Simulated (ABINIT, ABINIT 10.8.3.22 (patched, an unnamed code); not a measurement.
## How the form of the self-energy moves the gap of BN (P6_3/mmc)

Aim: compare treatments of exchange, screening and correlation for the gap of BN (P6_3/mmc).

Calculated with ABINIT 10.8.3.22 (patched build); PBE and many-body steps on it, plane waves.

Report form: the programs' logs are mostly left out.

The database entry behind the starting cell differs from later determinations by our own check (about 0.3 % short, minor phase), so it need not match the best structure at ambient conditions.

### Step 1. Starting point

The structure is hexagonal, space group P6_3/mmc (No. 194). Conventional cell: a = 2.498 Å, b = 2.498 Å, c = 6.636 Å, α = 90.00°, β = 90.00°, γ = 120.00°. B has 3 N at 1.44 Å nearest. Nearest to N lie 3 B at 1.44 Å. Farther neighbours and most contacts between anions are not listed.

Coordinates:

```cif
data_structure
_symmetry_space_group_name_H-M 'P6_3/mmc'
_symmetry_Int_Tables_number 194
_cell_length_a 2.4982
_cell_length_b 2.4982
_cell_length_c 6.6357
_cell_angle_alpha 90.000
_cell_angle_beta 90.000
_cell_angle_gamma 120.000
_cell_volume 35.87
loop_
_atom_site_label
_atom_site_type_symbol
_atom_site_symmetry_multiplicity
_atom_site_Wyckoff_symbol
_atom_site_fract_x
_atom_site_fract_y
_atom_site_fract_z
_atom_site_occupancy
B1 B 2 c 0.33333 0.66667 0.25000 1
N1 N 2 d 0.33333 0.66667 0.75000 1
```

The cell and positions come from the Crystallography Open Database and are kept as given unless a step says otherwise.

### Step 2. Empty states on the mesh, 3×3×2 mesh, 72 bands

This step: ABINIT 10.8.3.22 (patched build); DFT, PBE, plane waves, norm-conserving pseudopotentials.

The sums over transitions need many empty states on a uniform mesh; this step solves for them.

Contents of run.abi:

```
acell 3*1.0 Angstrom
rprim 
  2.498240000029 -0.000000000007 0.000000000000
  -1.249120000009 2.163539304779 0.000000000000
  0.000000000000 0.000000000000 6.635700000000
ntypat 2
znucl 5 7
natom 4
typat 1 1 2 2
xred 
  0.333333333333 0.666666666667 0.250000000000
  0.666666666667 0.333333333333 0.750000000000
  0.333333333333 0.666666666667 0.750000000000
  0.666666666667 0.333333333333 0.250000000000
pp_dirpath "pseudos"
pseudos "B.upf, N.upf"
ecut 36
ngkpt 3 3 2
nshiftk 1
shiftk 0 0 0
kptopt 1
chksymbreak 0
iscf -2
irdden 1
istwfk *1
nband 72
nbdbuf 6
tolwfr 1e-09
nstep 60
prtvol 0
indata_prefix "in"
outdata_prefix "out"
tmpdata_prefix "tmp"
```

Command:

```
abinit run.abi > log
```

Elapsed: 18 s, on 1 MPI rank of Arm Neoverse V2, shared host; peak memory 0.07 GiB.

Numbers from this step:

| Item | Value |
| --- | --- |
| gap | 4.687 eV |
| k of the valence top | 0.3333, 0.3333, 0.5 |
| k of the conduction bottom | 0.3333, 0.3333, 0.5 |
| least direct gap | 4.687 eV |
| k points computed | 6 |
| lowest point of the top converged band, above the valence top | 70.0769 eV |

On this mesh the gap is 4.687 eV.

The density comes from a self-consistent run that is not shown.

### Step 3. Screening, 3×3×2 mesh, 31 bands, screening to 114.3 eV

The RPA dielectric matrix is built and inverted for each q.

This step: RPA screening on PBE, plane waves, norm-conserving pseudopotentials.

run.abi, as its differences from that of step 2:

```diff
@@ -22,10 +22,11 @@
 chksymbreak 0
-iscf -2
-irdden 1
 istwfk *1
-nband 72
-nbdbuf 6
-tolwfr 1e-09
-nstep 60
-prtvol 0
+occopt 1
+irdwfk 1
+optdriver 3
+nband 31
+ecuteps 4.2
+inclvkb 2
+awtr 1
+symchi 1
 indata_prefix "in"
```

Command:

```
abinit run.abi > log
```

Elapsed: 3.7 s, on 1 MPI rank; peak memory 0.11 GiB.

This step gave:

```
ε∞ with local fields, on this mesh, along the program's q direction : 4.754
the same without local fields                                       : 5.069
plasma frequency                                                    : 24.80 eV
plane waves in the screening matrix                                 : 95
```

Local fields lower ε∞ by 6 %. On a Γ-centred mesh this coarse the value itself is usually too large, while a short band sum pulls it down.

### Step 4. G0W0, Godby-Needs plasmon pole

The self-energy is evaluated for the states that the input lists, and the levels follow from it, in one-shot runs by the linearised quasiparticle equation.

This step: G0W0 on PBE, plane waves, norm-conserving pseudopotentials.

run.abi, as its differences from that of step 3:

```diff
@@ -25,8 +25,17 @@
 irdwfk 1
-optdriver 3
+optdriver 4
 nband 31
+gwcalctyp 0
+ecutsigx 36
+symsigma 1
+nkptgw 2
+kptgw 
+  0.3333333333 0.3333333333 0.5000000000
+  0.0000000000 0.0000000000 0.0000000000
+bdgw 
+  7 10
+  7 10
 ecuteps 4.2
-inclvkb 2
-awtr 1
-symchi 1
+irdscr 1
+ppmodel 1
 indata_prefix "in"
```

Command:

```
abinit run.abi > log
```

Elapsed: 2.6 s, on 1 MPI rank; peak memory 0.12 GiB.

Numbers from this step:

```
G0W0 gap on the points computed              : 5.954 eV
starting gap on the mesh                     : 4.687 eV
k of the valence top                         : 0.3333, 0.3333, 0.5
k of the conduction bottom                   : 0, 0, 0
Z at the valence top                         : 0.818
Z at the conduction bottom                   : 0.866
least direct G0W0 gap on the computed points : 6.27 eV
```

The gap on the mesh goes from 4.69 eV to 5.95 eV, a correction of +1.27 eV.

### Step 5. G0W0, Hybertsen-Louie plasmon pole

run.abi, as its differences from that of step 4:

```diff
@@ -39,3 +39,3 @@
 irdscr 1
-ppmodel 1
+ppmodel 2
 indata_prefix "in"
```

Command:

```
abinit run.abi > log
```

Wall time 2.6 s (1 MPI rank); peak memory 0.11 GiB.

This step gave:

| Property | Result |
| --- | --- |
| G0W0 gap on the points computed | 6.003 eV |
| starting gap on the mesh | 4.687 eV |
| k of the valence top | 0.3333, 0.3333, 0.5 |
| k of the conduction bottom | 0, 0, 0 |
| Z at the valence top | 0.86 |
| Z at the conduction bottom | 0.892 |
| least direct G0W0 gap on the computed points | 6.487 eV |

Against G0W0 in ABINIT (3×3×2 mesh, 31 bands, screening to 114.3 eV, Godby-Needs plasmon pole), the gap moves by +0.049 eV.

### Step 6. G0W0, Engel-Farid plasmon pole

run.abi, as its differences from that of step 5:

```diff
@@ -39,3 +39,3 @@
 irdscr 1
-ppmodel 2
+ppmodel 4
 indata_prefix "in"
```

Command:

```
abinit run.abi > log
```

It took 2.2 s on 1 MPI rank; peak memory 0.12 GiB.

This step gave:

| Property | Result |
| --- | --- |
| G0W0 gap on the points computed | 5.93 eV |
| starting gap on the mesh | 4.687 eV |
| k of the valence top | 0.3333, 0.3333, 0.5 |
| k of the conduction bottom | 0, 0, 0 |
| least direct G0W0 gap on the computed points | 6.272 eV |

Against G0W0 in ABINIT (3×3×2 mesh, 31 bands, screening to 114.3 eV, Godby-Needs plasmon pole), the gap moves by −0.024 eV.

### Step 7. One-shot COHSEX

This step: one-shot COHSEX on PBE, plane waves, norm-conserving pseudopotentials.

run.abi, as its differences from that of step 6:

```diff
@@ -27,3 +27,3 @@
 nband 31
-gwcalctyp 0
+gwcalctyp 7
 ecutsigx 36
@@ -39,3 +39,2 @@
 irdscr 1
-ppmodel 4
 indata_prefix "in"
```

Command:

```
abinit run.abi > log
```

Wall time 1.9 s (1 MPI rank); peak memory 0.11 GiB.

This step gave:

* quasiparticle gap on the points computed: 6.891 eV
* starting gap on the mesh: 4.687 eV
* k of the valence top: 0.3333, 0.3333, 0.5
* k of the conduction bottom: 0.3333, 0.3333, 0.5
* least direct quasiparticle gap on the computed points: 6.891 eV

Against G0W0 in ABINIT (3×3×2 mesh, 31 bands, screening to 114.3 eV, Godby-Needs plasmon pole), the gap moves by +0.937 eV.

### Step 8. One-shot Hartree-Fock

This step: one-shot Hartree-Fock on PBE, plane waves, norm-conserving pseudopotentials.

run.abi, as its differences from that of step 7:

```diff
@@ -26,4 +26,4 @@
 optdriver 4
-nband 31
-gwcalctyp 7
+nband 12
+gwcalctyp 5
 ecutsigx 36
@@ -37,4 +37,4 @@
   7 10
-ecuteps 4.2
-irdscr 1
+ixc_sigma 40
+fftgw 31
 indata_prefix "in"
```

Command:

```
abinit run.abi > log
```

Elapsed: 1.8 s, on 1 MPI rank; peak memory 0.11 GiB.

Numbers from this step:

```
quasiparticle gap on the points computed              : 12.23 eV
starting gap on the mesh                              : 4.687 eV
k of the valence top                                  : 0.3333, 0.3333, 0.5
k of the conduction bottom                            : 0, 0, 0
least direct quasiparticle gap on the computed points : 13.04 eV
```

Against G0W0 in ABINIT (3×3×2 mesh, 31 bands, screening to 114.3 eV, Godby-Needs plasmon pole), the gap moves by +6.281 eV.

### Step 9. Screening, 3×3×2 mesh, 31 bands, screening to 114.3 eV

This step: RPA screening on PBE, plane waves, norm-conserving pseudopotentials.

run.abi, as its differences from that of step 8:

```diff
@@ -25,16 +25,14 @@
 irdwfk 1
-optdriver 4
-nband 12
-gwcalctyp 5
-ecutsigx 36
-symsigma 1
-nkptgw 2
-kptgw 
-  0.3333333333 0.3333333333 0.5000000000
-  0.0000000000 0.0000000000 0.0000000000
-bdgw 
-  7 10
-  7 10
-ixc_sigma 40
-fftgw 31
+optdriver 3
+nband 31
+ecuteps 4.2
+inclvkb 2
+awtr 1
+symchi 1
+gwcalctyp 2
+nfreqre 16
+freqremax 40 eV
+nfreqim 8
+spmeth 1
+nomegasf 120
 indata_prefix "in"
```

Command:

```
abinit run.abi > log
```

Run time: 4.2 s. Hardware: 1 MPI rank; peak memory 0.13 GiB.

This step gave:

- ε∞ with local fields, on this mesh, along the program's q direction: 4.758
- the same without local fields: 5.074
- plasma frequency: 24.80 eV
- plane waves in the screening matrix: 95

### Step 10. G0W0, contour deformation

This step: G0W0 on PBE, plane waves, norm-conserving pseudopotentials.

run.abi, as its differences from that of step 9:

```diff
@@ -25,14 +25,16 @@
 irdwfk 1
-optdriver 3
+optdriver 4
 nband 31
+gwcalctyp 2
+ecutsigx 36
+symsigma 1
+nkptgw 2
+kptgw 
+  0.3333333333 0.3333333333 0.5000000000
+  0.0000000000 0.0000000000 0.0000000000
+bdgw 
+  7 10
+  7 10
 ecuteps 4.2
-inclvkb 2
-awtr 1
-symchi 1
-gwcalctyp 2
-nfreqre 16
-freqremax 40 eV
-nfreqim 8
-spmeth 1
-nomegasf 120
+irdscr 1
 indata_prefix "in"
```

Command:

```
abinit run.abi > log
```

Wall time 2.3 s (1 MPI rank); peak memory 0.13 GiB.

This step gave:

| Quantity | Value |
| --- | --- |
| G0W0 gap on the points computed | 6.003 eV |
| starting gap on the mesh | 4.687 eV |
| k of the valence top | 0.3333, 0.3333, 0.5 |
| k of the conduction bottom | 0, 0, 0 |
| least direct G0W0 gap on the computed points | 6.27 eV |

Against G0W0 in ABINIT (3×3×2 mesh, 31 bands, screening to 114.3 eV, Godby-Needs plasmon pole), the gap moves by +0.049 eV.

### Step 11. Side by side

Times are wall times on 1 MPI rank of Arm Neoverse V2, shared host, good to a factor of about two. A run's time includes the screening step that it read.

| run | mesh | bands | screening cutoff (eV) | DFT gap (eV) | gap on the mesh (eV) | direct (eV) | ε∞ used | time |
| --- | --- | --- | --- | --- | --- | --- | --- | --- |
| G0W0, Godby-Needs plasmon pole | 3×3×2 | 31 | 114.3 | 4.687 | 5.954 | 6.270 | 4.75 | 6.3 s |
| G0W0, Hybertsen-Louie plasmon pole | 3×3×2 | 31 | 114.3 | 4.687 | 6.003 | 6.487 | 4.75 | 6.3 s |
| G0W0, Engel-Farid plasmon pole | 3×3×2 | 31 | 114.3 | 4.687 | 5.930 | 6.272 | 4.75 | 6 s |
| one-shot COHSEX | 3×3×2 | 31 | 114.3 | 4.687 | 6.891 | 6.891 | 4.75 | 5.6 s |
| one-shot Hartree-Fock | 3×3×2 | - | - | 4.687 | 12.235 | 13.042 | - | 1.8 s |
| G0W0, contour deformation | 3×3×2 | 31 | 114.3 | 4.687 | 6.003 | 6.270 | 4.76 | 6.5 s |

### Step 12. Results

| Item | Value |
| --- | --- |
| G0W0, Godby-Needs plasmon pole | 5.954 eV |
| G0W0, Hybertsen-Louie plasmon pole | 6.003 eV |
| G0W0, Engel-Farid plasmon pole | 5.930 eV |
| one-shot COHSEX | 6.891 eV |
| one-shot Hartree-Fock | 12.235 eV |
| G0W0, contour deformation | 6.003 eV |
| known limits | not at the basis limit; coarse k mesh |

In words: G0W0, Hybertsen-Louie plasmon pole: +0.049 eV against G0W0, Godby-Needs plasmon pole. G0W0, Engel-Farid plasmon pole: −0.024 eV against G0W0, Godby-Needs plasmon pole. One-shot COHSEX: +0.937 eV against G0W0, Godby-Needs plasmon pole. One-shot Hartree-Fock: +6.281 eV against G0W0, Godby-Needs plasmon pole. G0W0, contour deformation: +0.049 eV against G0W0, Godby-Needs plasmon pole. Bare exchange alone opens the gap to 12.23 eV; against G0W0, correlation takes back 6.28 eV. Static COHSEX lies above G0W0: it lacks the factor Z and overstates the Coulomb hole of the filled states. Bands and cutoff are finite, so the gap is not at the basis limit. The miss can reach some tenths of an eV and take either sign; the mesh is an error of its own. In the G0W0 runs levels were corrected at 2 k points alone, so a gap called «on the mesh» is the least over those, and an edge elsewhere would be missed. A denser mesh or path gives a starting gap of 4.30 eV: the GW mesh misses a band edge, so its gaps are not the fundamental one. The 3×3×2 mesh is coarse for this cell, which bears on the long-range parts of exchange and screening.

[Paths, hosts, dates, memory and timing lines, banners, echoed tables and standing remarks are left out of the program output.]

[Logs are printed without paths, hosts, clocks, repeated set-up lines and the standing remarks that a program may print on its own settings, such as how far it seeks lower states.]

[Runs of the session that timed out or met a known fault of the program may be left out.]

[Hosts, paths, dates, database ids (printed as entryN), source tags and the programs' standing remarks are cut or masked in the printed files.]

[G0W0 gaps are taken among the corrected bands and points alone; a level outside them can change the order at an edge.]

[Where the unnamed code stands beside ABINIT at settings called matched, ABINIT's density can come from a denser mesh and the files from another edition; pairs whose starting gaps differed by over 0.03 eV were left out, so agreement reads better than it is.]
